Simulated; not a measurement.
# V_O (+1) in a 72-atom cell of SnO2 (P4_2/mnm), part 2 of 2

One charge state (+1) of a vacancy in SnO2 (P4_2/mnm), run in a cell of 72 host atoms with 1 O taken out.

Plane-wave PAW DFT, PBEsol; relaxation and single points of a defect supercell at fixed charge in a uniform background.

So far: Set-up; Geometry, PBEsol.

### Step 3. Levels and charges at this geometry

Level of this step: plane-wave PAW DFT, PBEsol; single point of a charged defect supercell on the structure relaxed with PBEsol; PAW set soft_1.

Defect states can disperse in a cell of this size, so the energy is taken again at a 2×2×2 shifted mesh, on the relaxed structure. This run also reports how far each state near the gap is spread, and the spin density at the nuclei.

The sampling is now a 2×2×2 shifted mesh.

Input file qp1_M1.point/input.yaml:

```yaml
crystal:
  checkpoint: "../qp1_M1.relax.run"
  host: checkpoint
total_charge: 1
basis:
  ecutwfc: 420
  xc_grid: 2
hamiltonian:
  xc: pbesol
  pseudopotentials: { kind: paw, paw: { folder: soft_1 }, xc_functional: pbe }
kpoints:
  mp_grid: { grid: [2, 2, 2], shift: [0.5, 0.5, 0.5] }
magnetization:
  spin_polarized: true
  initial_magnetization: 1
  spin_locking: { lock_magnetization: hard }
scf:
  occupations: { method: fermi_dirac, width: 0.01 }
  max_iter: 60
output:
  forces: true
  eigenvalues: true
  charged_corrections:
    epsilon: [4.6, 4.6, 4.91]
    static_epsilon: [13.48, 13.48, 10.41]
    defect_position: [0.403126, 0.59683, 0.5]
  eigenstates: { localisation: true }
  populations: true
  efg: {}
checkpoint:
  read: "../qp1_M1.relax.run"
  write: "../qp1_M1.point.run"
  compress: false
  write_wavefunctions: false
  write_every: 100000
```

Run with:

```
$ dft run input.yaml --threads 4 --pin off --max-ram 15073MiB --backend cpu --events-out ev --progress --plain --runs-dir out
```

Numbers of over 12 decimals in the logs are rounded to 6 here.

What it wrote:

```text
[...]
crystal.checkpoint: the structure is that of <dir>, a `relax` run, at its step 4: its result, under pbesol at a charge of 1 e; 71 atoms read, 0 with a starting moment; crystal.structure_sha256 for this input is
Sn: output.efg is read without spin–orbit coupling, which moves field gradients at and beside such atoms by some per cent and up to a factor of two; PAW files take it under magnetization.noncollinear and magnetization.spin_orbit
[...]
Crystal: 71 atoms, lattice volume = 876.309 Å³
Basis set: ecut = 420 eV, 17113 PW (Γ), exchange–correlation on 128×128×144 points (8 copies of the dense FFT grid, shifted against one another)
Bands: 380, of which v1, the nominal top of the filled ones, is band 309 counted from 1 (308 counted from 0)
Symmetry: 1 space group operations
[...]
k-points: 4 of 8 (time reversal used)
[...]
Stability of the state it starts from, as read at its close in the collinear treatment: not read negative (Ritz values of 1 − χ₀K, real part plus size of imaginary part, from 1.1 to 1.4, by its mixing steps under no symmetry); [...]
Starting moments: Σ|m| = 1 μB on 71 of 71 sites; this step starts from the density that it was given
[...]
iter 1 solved again at ethr=2.13e-7 eV; its pass at ethr=3.10e-3 eV (dr2=1.31e-3 eV) is discarded
[...]
SCF iter   8: F=-169166.938574 eV  HF=-169166.938574 eV  |F-HF|=5.82e-11  |Δ(HF+E_count)|=  9.31e-10  Δρ=2.46e-7 (↑2.11e-7 ↓2.46e-7)  dr2=9.87e-10  dr2_m=1.29e-10  M=1.000 μB ∫|m|=1.031 μB  ethr=2.76e-12  ⟨swp⟩=3.0  Hψ=6455  notcnv=0
SCF 1 converged in 8 iterations: F = -169166.938574 eV  dr2 = 9.87e-10
[...]
SCF converged after 8 iterations
[...]
Magnetization: 1.0000 μB (309.0000 up, 308.0000 down)
Absolute magnetization: 1.0326 μB (∫|ρ↑−ρ↓|, with the PAW one-centre terms)
[...]
Per-site moments (μB) at R_I (Å): [(0.0030249, 0.851102), (0.00120441, 0.849965), (0.00264775, 0.849970), [... 68 left out ...]
Free energy (F): -169166.938574 eV
[...]
Internal energy: -169166.938574 eV  (E = F + TS)
E sigma→0 (E₀):  -169166.938574 eV
Fermi energy:    10.438614 (↑ 10.886428, ↓ 9.719111) eV
[...]
--- Forces (eV/Å), atoms counted from 1 ---
  atom   1  Sn    -0.00410832    -0.00588104    -0.01490264
  atom   2  Sn    -0.00313339     0.00319455    -0.00078635
  [... 22 atoms left out ...]
  atom  25  Sn    -0.01084073     0.01266723    -0.00143288
  [... 1 atom left out ...]
  atom  27  O      0.01085106    -0.00462175     0.00874679
  [... 1 atom left out ...]
  atom  29  O     -0.00520175    -0.00164860    -0.00297724
  [... 2 atoms left out ...]
  atom  32  O      0.00098936     0.00628927     0.00414905
  [... 2 atoms left out ...]
  atom  35  O      0.00557480    -0.01051969    -0.00975771
  [... 10 atoms left out ...]
  atom  46  O      0.00939425    -0.01013885    -0.00132217
  [... 14 atoms left out ...]
  atom  61  Sn     0.00845811     0.00144548    -0.00486605
  atom  62  O      0.01167799     0.01243728     0.01623295
  [... 4 atoms left out ...]
  atom  67  Sn    -0.00292282    -0.00942375     0.00606596
  atom  68  O     -0.01811424     0.00300465    -0.00011552
  [... 3 atoms left out ...]
  max |Σ_I F_I| component: 1.10e-5 eV/Å
--- PAW observables at the nuclei: V_zz in 10²¹ V/m², potentials from the cell's mean, atoms counted from 1 ---
  [... 48 lines on atoms farther from the defect left out ...]
  atom  25  Sn V_zz =    -8.630822   η = 0.8037   by run symmetry: allowed
            electrostatic potential = -8173.930368 V   contact ρ = 1309591.222202 e/Å³   contact ρ_s (e/Å³): all electrons +5.279518, valence +5.220676
  [... 2 lines on atoms farther from the defect left out ...]
  atom  27  O  V_zz =   -10.396759   η = 0.2520   by run symmetry: allowed
[...]
atom  29  O  V_zz =   -10.394350   η = 0.2586   by run symmetry: allowed
[...]
atom  32  O  V_zz =   -10.392209   η = 0.2588   by run symmetry: allowed
[...]
atom  35  O  V_zz =   -10.397683   η = 0.2517   by run symmetry: allowed
[...]
atom  46  O  V_zz =   -12.621762   η = 0.0691   by run symmetry: allowed
[...]
atom  61  Sn V_zz =   +11.409314   η = 0.1316   by run symmetry: allowed
[...]
atom  62  O  V_zz =   -11.020028   η = 0.3396   by run symmetry: allowed
[...]
atom  67  Sn V_zz =   +11.414316   η = 0.1311   by run symmetry: allowed
[...]
atom  68  O  V_zz =   -11.006897   η = 0.3393   by run symmetry: allowed
[...]
F Makov-Payne    = n/a  (the rows are of the electrons' constant alone; dft place-levels tells what screens the charge)
[...]
--- Band table (eV; the first three rows and the last of 8) ---
[...]
[... further k-points left out ...]
--- Löwdin populations: 71 sites ---
  site symbol       q [e]    m [muB]
     0     Sn     12.2836     0.0091
     1     Sn     12.2745     0.0041
  [... 22 atoms left out ...]
    24     Sn     12.3743     0.0896
  [... 1 atom left out ...]
    26      O      6.7752     0.0198
  [... 1 atom left out ...]
    28      O      6.7749     0.0198
  [... 2 atoms left out ...]
    31      O      6.7749     0.0198
  [... 2 atoms left out ...]
    34      O      6.7752     0.0198
  [... 10 atoms left out ...]
    45      O      6.7638     0.0606
  [... 14 atoms left out ...]
    60     Sn     12.4026     0.1374
    61      O      6.7803     0.0247
  [... 4 atoms left out ...]
    66     Sn     12.4026     0.1374
    67      O      6.7804     0.0248
  [... 3 atoms left out ...]
  spilling = 0.004829 (of n_electrons = 617.000000)
```

Run time: 4.1 min. Hardware: 4 threads of Arm Neoverse V2, shared host; peak memory 6.2 GiB; 16 min of CPU time.

Under PBEsol at a 2×2×2 shifted mesh the largest force component on this structure is 0.02 eV/Å.

States next to the filling edge at the first k-point, on the run's own zero (eigenstates.tsv). The participation number counts the atoms that a state is spread over, of 71; bands count from 0.

| spin | band | energy (eV) | occupation | participation | largest share on | share |
| --- | --- | --- | --- | --- | --- | --- |
| down | 302 | 8.420 | 1.00 | 28.5 | O53 | 0.07 |
| down | 303 | 8.466 | 1.00 | 27.7 | O15 | 0.07 |
| down | 304 | 8.524 | 1.00 | 27.3 | O3 | 0.08 |
| down | 305 | 8.531 | 1.00 | 24.2 | O41 | 0.09 |
| down | 306 | 8.554 | 1.00 | 37.1 | O58 | 0.05 |
| down | 307 | 8.852 | 1.00 | 43.8 | O5 | 0.03 |
| down | 308 | 10.599 | 0.00 | 31.9 | Sn61 | 0.08 |
| down | 309 | 11.717 | 0.00 | 39.0 | Sn61 | 0.08 |
| down | 310 | 12.185 | 0.00 | 22.4 | Sn25 | 0.17 |
| down | 311 | 12.433 | 0.00 | 30.0 | Sn67 | 0.10 |
| down | 312 | 13.035 | 0.00 | 57.3 | Sn7 | 0.04 |
| up | 303 | 8.457 | 1.00 | 27.3 | O15 | 0.07 |
| up | 304 | 8.514 | 1.00 | 26.4 | O3 | 0.09 |
| up | 305 | 8.521 | 1.00 | 23.6 | O41 | 0.09 |
| up | 306 | 8.543 | 1.00 | 36.9 | O58 | 0.05 |
| up | 307 | 8.840 | 1.00 | 43.6 | O5 | 0.03 |
| up | 308 | 10.300 | 1.00 | 21.6 | Sn61 | 0.11 |
| up | 309 | 11.530 | 0.00 | 51.6 | Sn61 | 0.05 |
| up | 310 | 12.090 | 0.00 | 19.9 | Sn25 | 0.18 |
| up | 311 | 12.307 | 0.00 | 22.2 | Sn67 | 0.12 |
| up | 312 | 12.960 | 0.00 | 57.6 | Sn61 | 0.04 |
| up | 313 | 13.028 | 0.00 | 58.4 | Sn2 | 0.04 |

Under PBEsol at the first k-point of a 2×2×2 shifted mesh, the highest filled state is spin up, spread over 22 of 71 atoms, and the lowest empty one, 0.30 eV above it, is spin down, spread over 32 of 71 atoms.

Löwdin populations of the atoms near the centre, and their excess over far atoms of the same element, which can also hold differences between inequivalent host sites (the log counts sites from 0):

| atom | distance from the centre (Å) | electrons | excess |
| --- | --- | --- | --- |
| Sn67 | 2.18 | 12.403 | 0.126 |
| Sn61 | 2.18 | 12.403 | 0.126 |
| Sn25 | 2.21 | 12.374 | 0.097 |
| O46 | 2.56 | 6.764 | -0.025 |
| O29 | 2.84 | 6.775 | -0.014 |
| O32 | 2.84 | 6.775 | -0.014 |
| O35 | 2.84 | 6.775 | -0.014 |
| O27 | 2.85 | 6.775 | -0.014 |

The largest moments in the atoms' spheres: O46 0.05, O68 0.02, O12 0.02, O18 0.02, O62 0.02, Sn61 0.02 μB.

Contact couplings A = (2/3) μ0 ge μB gN μN ρs / (2S h), for each element's most abundant magnetic isotope:

| atom | isotope | distance from the centre (Å) | contact spin density (e/Å³) | A (MHz) |
| --- | --- | --- | --- | --- |
| Sn61 | 119Sn | 2.18 | 10.2 | -2525.1 |
| Sn67 | 119Sn | 2.18 | 10.2 | -2524.4 |
| Sn25 | 119Sn | 2.21 | 5.28 | -1311.3 |
| Sn42 | 119Sn | 4.68 | 2.89 | -718.7 |
| Sn55 | 119Sn | 4.99 | 1.84 | -457.1 |
| Sn54 | 119Sn | 4.84 | 1.74 | -433.2 |
| Sn13 | 119Sn | 4.84 | 1.74 | -433.0 |
| Sn66 | 119Sn | 4.84 | 1.74 | -431.1 |
| Sn1 | 119Sn | 4.84 | 1.73 | -430.9 |
| Sn30 | 119Sn | 3.81 | 1.54 | -382.1 |

From the caveats of place-levels on the PBEsol run of this state at a 2×2×2 shifted mesh, each cut to its opening words:

- charge +1 (1 μB): it parts from the run at its places by a charge that spreads by about 2.6 Å along one vector (1.7 Å or more is wide), by its potential at epsilon [4.6, 4.6, [...]
- charge +1 (1 μB): its displacements don't fall off away from the defect: farther atoms stand 0.029 Å off the host's places

### Step 4. Outcome

```json
{
  "charge": "+1",
  "total moment": "1.00 μB, locked in the input",
  "energy gained in the first finished relaxation of this state as set up": "1.94 eV, from the randomly displaced start",
  "largest displacement from the ideal sites": "0.15 Å",
  "atoms nearest to the centre": "Sn 2.18, Sn 2.18, Sn 2.21, O 2.56, O 2.84, O 2.84, O 2.84, O 2.85, O 2.88, O 2.88, O 2.88, O 2.89 Å",
  "highest filled state at the first k-point": "spin up, spread over 22 of 71 atoms",
  "lowest empty state at the first k-point": "0.30 eV above it, spin down, spread over 32 of 71 atoms"
}
```

At charge +1 the cell relaxes by 1.94 eV from its start (a figure that depends in part on that start) in its first finished relaxation; after the last one (PBEsol) atoms stand up to 0.15 Å from the ideal sites; at the first k-point the highest filled state is spread over 22 of 71 atoms and the lowest empty one lies 0.30 eV above it. place-levels (PBEsol) holds charge +1 at 1 μB, and puts (+2/+1) at 1.07 eV (no change of the lowest state) and (+1/0) at 1.15 eV (no change of the lowest state) above the valence top, with a gap of 0.92 eV. The energy fell by 1.944 eV from the randomly displaced start; against the sites as typed, Sn25 ends farthest off, by 0.15 Å, once the mean shift is taken out. Against a neutral run at the same places, place-levels reads the difference in charge as wide (2.56 Å where it is widest against the cell, wide from 1.67 Å); the carrier so read can be that of either run. Under PBEsol the spin or a carrier reads as spread out; as far as it is, those hyperfine couplings shrink as the cell grows and aren't those of a centre alone. Keep in mind: PBEsol makes the gap too small and tends to spread out bound carriers; spin–orbit coupling, which can matter with heavy atoms, is left out.

[Logs are printed without paths, hosts, clocks, repeated set-up lines and the standing remarks that a program may print on its own settings, such as how far it seeks lower states.]

[Hosts, paths, dates, database ids (printed as entryN), source tags and the programs' standing remarks are cut or masked in the printed files.]

[A defect's name tells the site on which it was built; relaxed atoms can leave that site.]

[For some hosts the program warned that the k-mesh of the response run may be too coarse for force constants and the static dielectric constant; such warnings are not shown here.]
